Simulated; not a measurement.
# Straining SiO2 (I-42d): density functionals against G0W0, part 2 of 2

Aim: how the gap of SiO2 (I-42d) follows strain, by a semilocal functional, a hybrid and G0W0.

A semilocal functional, HSE06 and G0W0, plane waves, PAW. Known limits of the many-body steps: not at the basis limit.

So far. Step 12 (Hydrostatic +0.5 %: G0W0): The gap on the mesh goes from 5.80 eV to 9.01 eV, a correction of +3.20 eV. Between the two edge states, bare exchange in place of the xc potential would open the gap by 10.52 eV, and correlation takes back 7.32 eV. Step 13 (Hydrostatic +0.5 %: HSE06): The gap stands +2.04 eV against LDA.

**14. Uniaxial along z +3.0 %: relaxing the ions**

This step: DFT, LDA, plane waves, PAW; PAW set soft_1.

The cell differs from the one that the last finished run ended in (a 5.054 → 5.113 Å, b 5.054 → 5.113 Å, c 5.054 → 5.113 Å, α 123.7 → 124.7°, β 123.7 → 124.7°, γ 83.8 → 82.1°).

The input, input.yaml:

```yaml
crystal:
  lattice:
    - [-2.37405, 2.37405, 3.85632]
    - [2.37405, -2.37405, 3.85632]
    - [2.37405, 2.37405, -3.85632]
  atoms:
    - { symbol: Si, position: [0.0, 0.0, 0.0] }
    - { symbol: Si, position: [0.75, 0.25, 0.5] }
    - { symbol: O, position: [0.99183108, 0.625, 0.86683108] }
    - { symbol: O, position: [0.375, 0.24183108, 0.36683108] }
    - { symbol: O, position: [0.75816892, 0.125, 0.13316892] }
    - { symbol: O, position: [0.875, 0.00816892, 0.63316892] }
kpoints:
  mp_grid: { grid: [6, 6, 6] }
hamiltonian:
  xc: lda
  pseudopotentials: { kind: paw, paw: { folder: soft_1 }, xc_functional: pbe }
scf:
  occupations: { method: fermi_dirac, width: 0.02 }
relax:
  f_tol: 0.01
```

Launch:

```console
> dft run input.yaml --threads 3 --pin off --max-ram 92160MiB --backend cuda --events-out ev --progress --plain --runs-dir out --devices 1 --max-vram 13GiB
```

Wall time 9 s (1 × NVIDIA H100 80GB HBM3 (shared by 6 runs) with 3 threads of AMD EPYC 7R13 (Zen 3), shared host); peak memory 0.88 GiB.

Step by step:

| step | energy less that of the first step (eV) | largest force component (eV/Å) |
| --- | --- | --- |
| 1 | 0.0000 | 0.3285 |
| 2 | -0.0097 | 0.2608 |
| 3 | -0.0268 | 0.0199 |
| 4 | -0.0269 | 0.0007 |

The run keeps the 8 symmetry operations that it works with, so distortions that break them were not tested.

The atoms that moved most (Å):

| atom | dx | dy | dz | length |
| --- | --- | --- | --- | --- |
| O3 | 0.000 | -0.042 | 0.000 | 0.042 |
| O4 | -0.042 | 0.000 | 0.000 | 0.042 |
| O5 | 0.000 | 0.042 | 0.000 | 0.042 |
| O6 | 0.042 | 0.000 | 0.000 | 0.042 |

The relaxed structure:

```xyz
6
Lattice="-2.3740 2.3740 3.8563 2.3740 -2.3740 3.8563 2.3740 2.3740 -3.8563" Properties=species:S:1:pos:R:3 pbc="T T T"
Si    0.0000    0.0000    0.0000
Si    0.0000    2.3740    1.9282
O     1.1870    2.8870    2.8922
O     0.5130    1.1870    0.9641
O    -1.1870    1.8611    2.8922
O    -0.5130    3.5611    0.9641
```

**15. Uniaxial along z +3.0 %: LDA**

The input, input.yaml:

```yaml
crystal:
  lattice:
    - [-2.37405, 2.37405, 3.85632]
    - [2.37405, -2.37405, 3.85632]
    - [2.37405, 2.37405, -3.85632]
  atoms:
    - { symbol: Si, position: [0.0, 0.0, 0.0] }
    - { symbol: Si, position: [0.75, 0.25, 0.5] }
    - { symbol: O, position: [0.9830423018, 0.625, 0.8580423018] }
    - { symbol: O, position: [0.375, 0.2330423018, 0.3580423018] }
    - { symbol: O, position: [0.7669576982, 0.125, 0.1419576982] }
    - { symbol: O, position: [0.875, 0.0169576982, 0.6419576982] }
kpoints:
  mp_grid: { grid: [8, 8, 8] }
  band_path:
    path:
      - [0.0, 0.0, 0.0]
      - [0.0, 0.0, 0.5]
      - [0.25, 0.25, 0.25]
      - [0.0, 0.5, 0.0]
      - [0.5, 0.5, -0.5]
      - [0.35051897, 0.64948103, -0.35051897]
      - [-0.35051897, 0.35051897, 0.35051897]
      - [-0.20103795, 0.20103795, 0.5]
    npoints: 1
hamiltonian:
  xc: lda
  pseudopotentials: { kind: paw, paw: { folder: soft_1 }, xc_functional: pbe }
scf:
  occupations: { method: fermi_dirac, width: 0.02 }
  n_extra_bands: 6
output:
  eigenvalues: true
  forces: true
  stress: true
```

The job ended after 8.7 s (1 × NVIDIA H100 80GB HBM3 (shared by 6 runs) with 3 threads; peak memory 0.87 GiB; 8.6 s of CPU time).

Numbers from this step:

| Property | Result |
| --- | --- |
| pressure | -1.259 GPa |
| gap | 5.670 eV |
| valence top at | Γ |
| conduction bottom at | Γ |
| least direct gap | 5.670 eV |

The gap is direct, at Γ.

**16. Uniaxial along z +3.0 %: G0W0**

This step: G0W0 on LDA, plane waves, PAW; PAW set soft_1.

input.yaml, the sections that differ from step 15:

```yaml
kpoints:
  mp_grid: { grid: [4, 4, 4] }
scf:
  occupations: { method: fixed }
gw:
  n_empty_bands: 317
  ecut_chi: 140
  qp_bands: [v2, c2]
  qp_kpoints: band_edges
  screening: { model: contour_deformation }
# crystal, hamiltonian: as in step 15
# output: removed
```

Wall time 28 s (1 × NVIDIA H100 80GB HBM3 (shared by 6 runs) with 3 threads); peak memory 1.4 GiB.

Numbers from this step:

```yaml
bands_summed: 333
rpa_eps_infinity_on_this_mesh_eigenvalues: 2.178, 2.178, 2.269
plane_waves_in_the_screening_matrix: 323
g0w0_gap_on_the_mesh: 8.866 eV
k_of_the_valence_top: 0, 0, 0
k_of_the_conduction_bottom: 0, 0, 0
starting_gap_on_the_mesh: 5.670 eV
least_direct_g0w0_gap_on_the_computed_points: 8.866 eV
```

The gap on the mesh goes from 5.67 eV to 8.87 eV, a correction of +3.20 eV. Between the two edge states, bare exchange in place of the xc potential would open the gap by 10.50 eV, and correlation takes back 7.30 eV.

**17. Uniaxial along z +3.0 %: HSE06**

This step: DFT, HSE06, plane waves, PAW; PAW set soft_1.

input.yaml, as its differences from that of step 16:

```diff
@@ -14,12 +14,20 @@
   mp_grid: { grid: [4, 4, 4] }
+  band_path:
+    path:
+      - [0.0, 0.0, 0.0]
+      - [0.0, 0.0, 0.5]
+      - [0.25, 0.25, 0.25]
+      - [0.0, 0.5, 0.0]
+      - [0.5, 0.5, -0.5]
+      - [0.35051897, 0.64948103, -0.35051897]
+      - [-0.35051897, 0.35051897, 0.35051897]
+      - [-0.20103795, 0.20103795, 0.5]
+    npoints: 1
 hamiltonian:
-  xc: lda
-  pseudopotentials: { kind: paw, paw: { folder: soft_1 }, xc_functional: pbe }
+  xc: hse06
+  pseudopotentials: { kind: paw, paw: { folder: soft_1 } }
 scf:
   occupations: { method: fixed }
-gw:
-  n_empty_bands: 317
-  ecut_chi: 140
-  qp_bands: [v2, c2]
-  qp_kpoints: band_edges
-  screening: { model: contour_deformation }
+  n_extra_bands: 6
+output:
+  eigenvalues: true
```

It took 21 s on 1 × NVIDIA H100 80GB HBM3 (shared by 6 runs) with 3 threads; peak memory 1.2 GiB.

Numbers from this step:

```
gap                  : 7.699 eV
valence top at       : Γ
conduction bottom at : Γ
least direct gap     : 7.699 eV
```

The gap stands +2.03 eV against LDA.

**18. Biaxial in xy -4.0 %: relaxing the ions**

This step: DFT, LDA, plane waves, PAW; PAW set soft_1.

The cell differs from the one that the last finished run ended in (a 5.113 → 4.940 Å, b 5.113 → 4.940 Å, c 5.113 → 4.940 Å, α 124.7 → 125.1°, β 124.7 → 125.1°, γ 82.1 → 81.4°).

The input, input.yaml:

```yaml
crystal:
  lattice:
    - [-2.279088, 2.279088, 3.744]
    - [2.279088, -2.279088, 3.744]
    - [2.279088, 2.279088, -3.744]
  atoms:
    - { symbol: Si, position: [0.0, 0.0, 0.0] }
    - { symbol: Si, position: [0.75, 0.25, 0.5] }
    - { symbol: O, position: [0.99183108, 0.625, 0.86683108] }
    - { symbol: O, position: [0.375, 0.24183108, 0.36683108] }
    - { symbol: O, position: [0.75816892, 0.125, 0.13316892] }
    - { symbol: O, position: [0.875, 0.00816892, 0.63316892] }
kpoints:
  mp_grid: { grid: [6, 6, 6] }
hamiltonian:
  xc: lda
  pseudopotentials: { kind: paw, paw: { folder: soft_1 }, xc_functional: pbe }
scf:
  occupations: { method: fermi_dirac, width: 0.02 }
relax:
  f_tol: 0.01
```

Run time: 9.4 s. Hardware: 1 × NVIDIA H100 80GB HBM3 (shared by 6 runs) with 3 threads; peak memory 0.86 GiB.

Step by step:

| step | energy less that of the first step (eV) | largest force component (eV/Å) |
| --- | --- | --- |
| 1 | 0.0000 | 1.2208 |
| 2 | -0.0964 | 1.0156 |
| 3 | -0.2765 | 0.2879 |
| 4 | -0.2902 | 0.0083 |
| 5 | -0.2902 | 0.0084 |

Forces are held to the 8 operations that the run works with; a distortion that breaks them can't arise in this run.

The atoms that moved most (Å):

| atom | dx | dy | dz | length |
| --- | --- | --- | --- | --- |
| O6 | -0.113 | 0.000 | 0.000 | 0.113 |
| O3 | 0.000 | 0.113 | 0.000 | 0.113 |
| O4 | 0.113 | 0.000 | 0.000 | 0.113 |
| O5 | 0.000 | -0.113 | 0.000 | 0.113 |

**19. Biaxial in xy -4.0 %: LDA**

The input, input.yaml:

```yaml
crystal:
  lattice:
    - [-2.279088, 2.279088, 3.744]
    - [2.279088, -2.279088, 3.744]
    - [2.279088, 2.279088, -3.744]
  atoms:
    - { symbol: Si, position: [0.0, 0.0, 0.0] }
    - { symbol: Si, position: [0.75, 0.25, 0.5] }
    - { symbol: O, position: [1.0167075537, 0.625, 0.8917075537] }
    - { symbol: O, position: [0.375, 0.2667075537, 0.3917075537] }
    - { symbol: O, position: [0.7332924463, 0.125, 0.1082924463] }
    - { symbol: O, position: [0.875, -0.0167075537, 0.6082924463] }
kpoints:
  mp_grid: { grid: [8, 8, 8] }
  band_path:
    path:
      - [0.0, 0.0, 0.0]
      - [0.0, 0.0, 0.5]
      - [0.25, 0.25, 0.25]
      - [0.0, 0.5, 0.0]
      - [0.5, 0.5, -0.5]
      - [0.35051897, 0.64948103, -0.35051897]
      - [-0.35051897, 0.35051897, 0.35051897]
      - [-0.20103795, 0.20103795, 0.5]
    npoints: 1
hamiltonian:
  xc: lda
  pseudopotentials: { kind: paw, paw: { folder: soft_1 }, xc_functional: pbe }
scf:
  occupations: { method: fermi_dirac, width: 0.02 }
  n_extra_bands: 6
output:
  eigenvalues: true
  forces: true
  stress: true
  write_density: true
  write_potential: true
  elf: true
  volumetric_format: npy
```

The job ended after 7.7 s (1 × NVIDIA H100 80GB HBM3 (shared by 6 runs) with 3 threads; peak memory 0.85 GiB).

Numbers from this step:

- pressure: 2.108 GPa
- gap: 6.110 eV
- valence top at: M
- conduction bottom at: Γ
- least direct gap: 6.133 eV

The gap is indirect, with the least direct gap 0.02 eV higher.

**20. Biaxial in xy -4.0 %: G0W0**

This step: G0W0 on LDA, plane waves, PAW; PAW set soft_1.

input.yaml, the sections that differ from step 19:

```yaml
kpoints:
  mp_grid: { grid: [4, 4, 4] }
scf:
  occupations: { method: fixed }
gw:
  n_empty_bands: 317
  ecut_chi: 140
  qp_bands: [v2, c2]
  qp_kpoints: band_edges
  screening: { model: contour_deformation }
# crystal, hamiltonian: as in step 19
# output: removed
```

Elapsed: 23 s, on 1 × NVIDIA H100 80GB HBM3 (shared by 6 runs) with 3 threads; peak memory 1.3 GiB.

Numbers from this step:

```yaml
bands_summed: 333
rpa_eps_infinity_on_this_mesh_eigenvalues: 2.314, 2.314, 2.393
plane_waves_in_the_screening_matrix: 291
g0w0_gap_on_the_mesh: 9.303 eV
k_of_the_valence_top: -0.5, -0.5, -0.5
k_of_the_conduction_bottom: 0, 0, 0
starting_gap_on_the_mesh: 6.110 eV
least_direct_g0w0_gap_on_the_computed_points: 9.350 eV
```

The gap on the mesh goes from 6.11 eV to 9.30 eV, a correction of +3.19 eV. Between the two edge states, bare exchange in place of the xc potential would open the gap by 10.79 eV, and correlation takes back 7.60 eV.

**21. Biaxial in xy -4.0 %: HSE06**

This step: DFT, HSE06, plane waves, PAW; PAW set soft_1.

input.yaml, as its differences from that of step 20:

```diff
@@ -14,12 +14,24 @@
   mp_grid: { grid: [4, 4, 4] }
+  band_path:
+    path:
+      - [0.0, 0.0, 0.0]
+      - [0.0, 0.0, 0.5]
+      - [0.25, 0.25, 0.25]
+      - [0.0, 0.5, 0.0]
+      - [0.5, 0.5, -0.5]
+      - [0.35051897, 0.64948103, -0.35051897]
+      - [-0.35051897, 0.35051897, 0.35051897]
+      - [-0.20103795, 0.20103795, 0.5]
+    npoints: 1
 hamiltonian:
-  xc: lda
-  pseudopotentials: { kind: paw, paw: { folder: soft_1 }, xc_functional: pbe }
+  xc: hse06
+  pseudopotentials: { kind: paw, paw: { folder: soft_1 } }
 scf:
   occupations: { method: fixed }
-gw:
-  n_empty_bands: 317
-  ecut_chi: 140
-  qp_bands: [v2, c2]
-  qp_kpoints: band_edges
-  screening: { model: contour_deformation }
+  n_extra_bands: 6
+output:
+  eigenvalues: true
+  write_density: true
+  write_potential: true
+  elf: true
+  volumetric_format: npy
```

It took 16 s on 1 × NVIDIA H100 80GB HBM3 (shared by 6 runs) with 3 threads; peak memory 1.2 GiB; 17 s of CPU time.

This step gave:

* gap: 8.202 eV
* valence top at: M
* conduction bottom at: Γ
* least direct gap: 8.222 eV

The gap stands +2.09 eV against LDA.

**22. Uniaxial along x +1.0 %: relaxing the ions**

This step: DFT, LDA, plane waves, PAW; PAW set soft_1.

The cell differs from the one that the last finished run ended in (a 4.940 → 5.040 Å, b 4.940 → 5.040 Å, c 4.940 → 5.040 Å, α 125.1 → 123.2°, β 125.1 → 123.8°, γ 81.4 → 84.1°).

The input, input.yaml:

```yaml
crystal:
  lattice:
    - [-2.3977905, 2.37405, 3.744]
    - [2.3977905, -2.37405, 3.744]
    - [2.3977905, 2.37405, -3.744]
  atoms:
    - { symbol: Si, position: [0.0, 0.0, 0.0] }
    - { symbol: Si, position: [0.75, 0.25, 0.5] }
    - { symbol: O, position: [0.99183108, 0.625, 0.86683108] }
    - { symbol: O, position: [0.375, 0.24183108, 0.36683108] }
    - { symbol: O, position: [0.75816892, 0.125, 0.13316892] }
    - { symbol: O, position: [0.875, 0.00816892, 0.63316892] }
kpoints:
  mp_grid: { grid: [6, 6, 6] }
hamiltonian:
  xc: lda
  pseudopotentials: { kind: paw, paw: { folder: soft_1 }, xc_functional: pbe }
scf:
  occupations: { method: fermi_dirac, width: 0.02 }
relax:
  f_tol: 0.01
output:
  write_density: true
  write_potential: true
  elf: true
  volumetric_format: npy
```

Run time: 11 s. Hardware: 1 × NVIDIA H100 80GB HBM3 (shared by 6 runs) with 3 threads; peak memory 0.9 GiB; 12 s of CPU time.

Relaxation path:

| step | energy less that of the first step (eV) | largest force component (eV/Å) |
| --- | --- | --- |
| 1 | 0.0000 | 0.2605 |
| 2 | -0.0022 | 0.1601 |
| 3 | -0.0053 | 0.0145 |
| 4 | -0.0053 | 0.0034 |

The run keeps the 4 symmetry operations that it works with, so distortions that break them were not tested.

The atoms that moved most (Å):

| atom | dx | dy | dz | length |
| --- | --- | --- | --- | --- |
| O3 | 0.000 | -0.016 | 0.000 | 0.016 |
| O5 | 0.000 | 0.016 | 0.000 | 0.016 |
| O4 | -0.015 | 0.000 | 0.000 | 0.015 |
| O6 | 0.015 | 0.000 | 0.000 | 0.015 |

The relaxed structure:

```xyz
6
Lattice="-2.3978 2.3740 3.7440 2.3978 -2.3740 3.7440 2.3978 2.3740 -3.7440" Properties=species:S:1:pos:R:3 pbc="T T T"
Si    0.0000    0.0000   -0.0046
Si    0.0000    2.3740    1.8766
O     1.1989    2.9128    2.8080
O     0.5451    1.1870    0.9360
O    -1.1989    1.8353    2.8080
O    -0.5451    3.5611    0.9360
```

**23. Uniaxial along x +1.0 %: LDA**

The input, input.yaml:

```yaml
crystal:
  lattice:
    - [-2.3977905, 2.37405, 3.744]
    - [2.3977905, -2.37405, 3.744]
    - [2.3977905, 2.37405, -3.744]
  atoms:
    - { symbol: Si, position: [-0.0006167853, -0.0006167853, 0.0] }
    - { symbol: Si, position: [0.7506167853, 0.2506167853, 0.5] }
    - { symbol: O, position: [0.9884765799, 0.625, 0.8634765799] }
    - { symbol: O, position: [0.375, 0.238663142, 0.363663142] }
    - { symbol: O, position: [0.7615234201, 0.125, 0.1365234201] }
    - { symbol: O, position: [0.875, 0.011336858, 0.636336858] }
kpoints:
  mp_grid: { grid: [8, 8, 8] }
  band_path:
    path:
      - [0.0, 0.0, 0.0]
      - [0.0, 0.0, 0.5]
      - [0.25, 0.25, 0.25]
      - [0.0, 0.5, 0.0]
      - [0.5, 0.5, -0.5]
      - [0.35051897, 0.64948103, -0.35051897]
      - [-0.35051897, 0.35051897, 0.35051897]
      - [-0.20103795, 0.20103795, 0.5]
    npoints: 1
hamiltonian:
  xc: lda
  pseudopotentials: { kind: paw, paw: { folder: soft_1 }, xc_functional: pbe }
scf:
  occupations: { method: fermi_dirac, width: 0.02 }
  n_extra_bands: 6
output:
  eigenvalues: true
  forces: true
  stress: true
```

Run time: 9.1 s. Hardware: 1 × NVIDIA H100 80GB HBM3 (shared by 6 runs) with 3 threads; peak memory 0.87 GiB.

This step gave:

```yaml
pressure: -0.005619 GPa
gap: 5.829 eV
valence_top_at: Γ
conduction_bottom_at: Γ
least_direct_gap: 5.829 eV
```

The gap is direct, at Γ.

**24. Uniaxial along x +1.0 %: G0W0**

This step: G0W0 on LDA, plane waves, PAW; PAW set soft_1.

input.yaml, the sections that differ from step 23:

```yaml
kpoints:
  mp_grid: { grid: [4, 4, 4] }
scf:
  occupations: { method: fixed }
gw:
  n_empty_bands: 317
  ecut_chi: 140
  qp_bands: [v2, c2]
  qp_kpoints: band_edges
  screening: { model: contour_deformation }
# crystal, hamiltonian: as in step 23
# output: removed
```

Wall time 26 s (1 × NVIDIA H100 80GB HBM3 (shared by 6 runs) with 3 threads); peak memory 1.5 GiB; 45 s of CPU time.

Numbers from this step:

| Quantity | Value |
| --- | --- |
| bands summed | 333 |
| RPA ε∞ on this mesh (eigenvalues) | 2.199, 2.209, 2.260 |
| plane waves in the screening matrix | 323 |
| G0W0 gap on the mesh | 9.034 eV |
| k of the valence top | 0, 0, 0 |
| k of the conduction bottom | 0, 0, 0 |
| starting gap on the mesh | 5.829 eV |
| least direct G0W0 gap on the computed points | 9.034 eV |

The gap on the mesh goes from 5.83 eV to 9.03 eV, a correction of +3.21 eV. Between the two edge states, bare exchange in place of the xc potential would open the gap by 10.53 eV, and correlation takes back 7.33 eV.

**25. Uniaxial along x +1.0 %: HSE06**

This step: DFT, HSE06, plane waves, PAW; PAW set soft_1.

input.yaml, as its differences from that of step 24:

```diff
@@ -14,12 +14,24 @@
   mp_grid: { grid: [4, 4, 4] }
+  band_path:
+    path:
+      - [0.0, 0.0, 0.0]
+      - [0.0, 0.0, 0.5]
+      - [0.25, 0.25, 0.25]
+      - [0.0, 0.5, 0.0]
+      - [0.5, 0.5, -0.5]
+      - [0.35051897, 0.64948103, -0.35051897]
+      - [-0.35051897, 0.35051897, 0.35051897]
+      - [-0.20103795, 0.20103795, 0.5]
+    npoints: 1
 hamiltonian:
-  xc: lda
-  pseudopotentials: { kind: paw, paw: { folder: soft_1 }, xc_functional: pbe }
+  xc: hse06
+  pseudopotentials: { kind: paw, paw: { folder: soft_1 } }
 scf:
   occupations: { method: fixed }
-gw:
-  n_empty_bands: 317
-  ecut_chi: 140
-  qp_bands: [v2, c2]
-  qp_kpoints: band_edges
-  screening: { model: contour_deformation }
+  n_extra_bands: 6
+output:
+  eigenvalues: true
+  write_density: true
+  write_potential: true
+  elf: true
+  volumetric_format: npy
```

It took 20 s on 1 × NVIDIA H100 80GB HBM3 (shared by 6 runs) with 3 threads; peak memory 1.2 GiB.

This step gave:

```
gap                  : 7.869 eV
valence top at       : Γ
conduction bottom at : Γ
least direct gap     : 7.869 eV
```

The gap stands +2.04 eV against LDA.

**26. Gaps under strain**

Gaps in eV; G0W0 is the start's gap plus the shift on one mesh and one count of bands for all cells.

| strain | LDA | G0W0@LDA | HSE06 | change, LDA | change, G0W0@LDA | change, HSE06 |
| --- | --- | --- | --- | --- | --- | --- |
| unstrained | 5.87 | 9.07 | 7.91 | - | - | - |
| hydrostatic -2.0 % | 6.12 | 9.34 | 8.20 | +0.256 | +0.268 | +0.289 |
| hydrostatic +0.5 % | 5.80 | 9.01 | 7.84 | −0.063 | −0.067 | −0.072 |
| uniaxial along z +3.0 % | 5.67 | 8.87 | 7.70 | −0.196 | −0.206 | −0.214 |
| biaxial in xy -4.0 % | 6.11 | 9.30 | 8.20 | +0.245 | +0.231 | +0.289 |
| uniaxial along x +1.0 % | 5.83 | 9.03 | 7.87 | −0.037 | −0.038 | −0.044 |

**27. What came out**

```json
{"unstrained": "LDA 5.87, G0W0@LDA 9.07, HSE06 7.91 eV", "hydrostatic -2.0 %": "LDA 6.12, G0W0@LDA 9.34, HSE06 8.20 eV", "hydrostatic +0.5 %": "LDA 5.80, G0W0@LDA 9.01, HSE06 7.84 eV", "uniaxial along z +3.0 %": "LDA 5.67, G0W0@LDA 8.87, HSE06 7.70 eV", "biaxial in xy -4.0 %": "LDA 6.11, G0W0@LDA 9.30, HSE06 8.20 eV", "uniaxial along x +1.0 %": "LDA 5.83, G0W0@LDA 9.03, HSE06 7.87 eV"}
```

What this shows: Hydrostatic -2.0 %: the G0W0@LDA gap changes by +0.27 eV. Hydrostatic +0.5 %: the G0W0@LDA gap changes by −0.07 eV. Uniaxial along z +3.0 %: the G0W0@LDA gap changes by −0.21 eV. Biaxial in xy -4.0 %: the G0W0@LDA gap changes by +0.23 eV. The slope for hydrostatic strain is −0.134 eV for each per cent, between hydrostatic -2.0 % and hydrostatic +0.5 %. The slope for uniaxial z strain is −0.069 eV for each per cent, between unstrained and uniaxial along z +3.0 %. The slope for biaxial xy strain is −0.058 eV for each per cent, between biaxial in xy -4.0 % and unstrained. LDA misses the unstrained G0W0@LDA gap by −3.21 eV but its changes by 0.014 eV at most. HSE06 misses the unstrained G0W0@LDA gap by −1.16 eV but its changes by 0.058 eV at most. Levels are read on the mesh, at the zone's corners and at the band edges found on the unstrained path, so a valley that moves off them is missed. The count of screening plane waves jumps between cells, which leaves noise of a few hundredths of an eV in G0W0.

[Paths, hosts, dates, memory and timing lines, banners, echoed tables and standing remarks are left out of the program output.]

[Logs are printed without paths, hosts, clocks, repeated set-up lines and the standing remarks that a program may print on its own settings, such as how far it seeks lower states.]

[Runs of the session that timed out or met a known fault of the program may be left out.]

[Cells called generated may have been cut or substituted from an entry of the Crystallography Open Database or the Materials Project.]

[Hosts, paths, dates, database ids (printed as entryN), source tags and the programs' standing remarks are cut or masked in the printed files.]
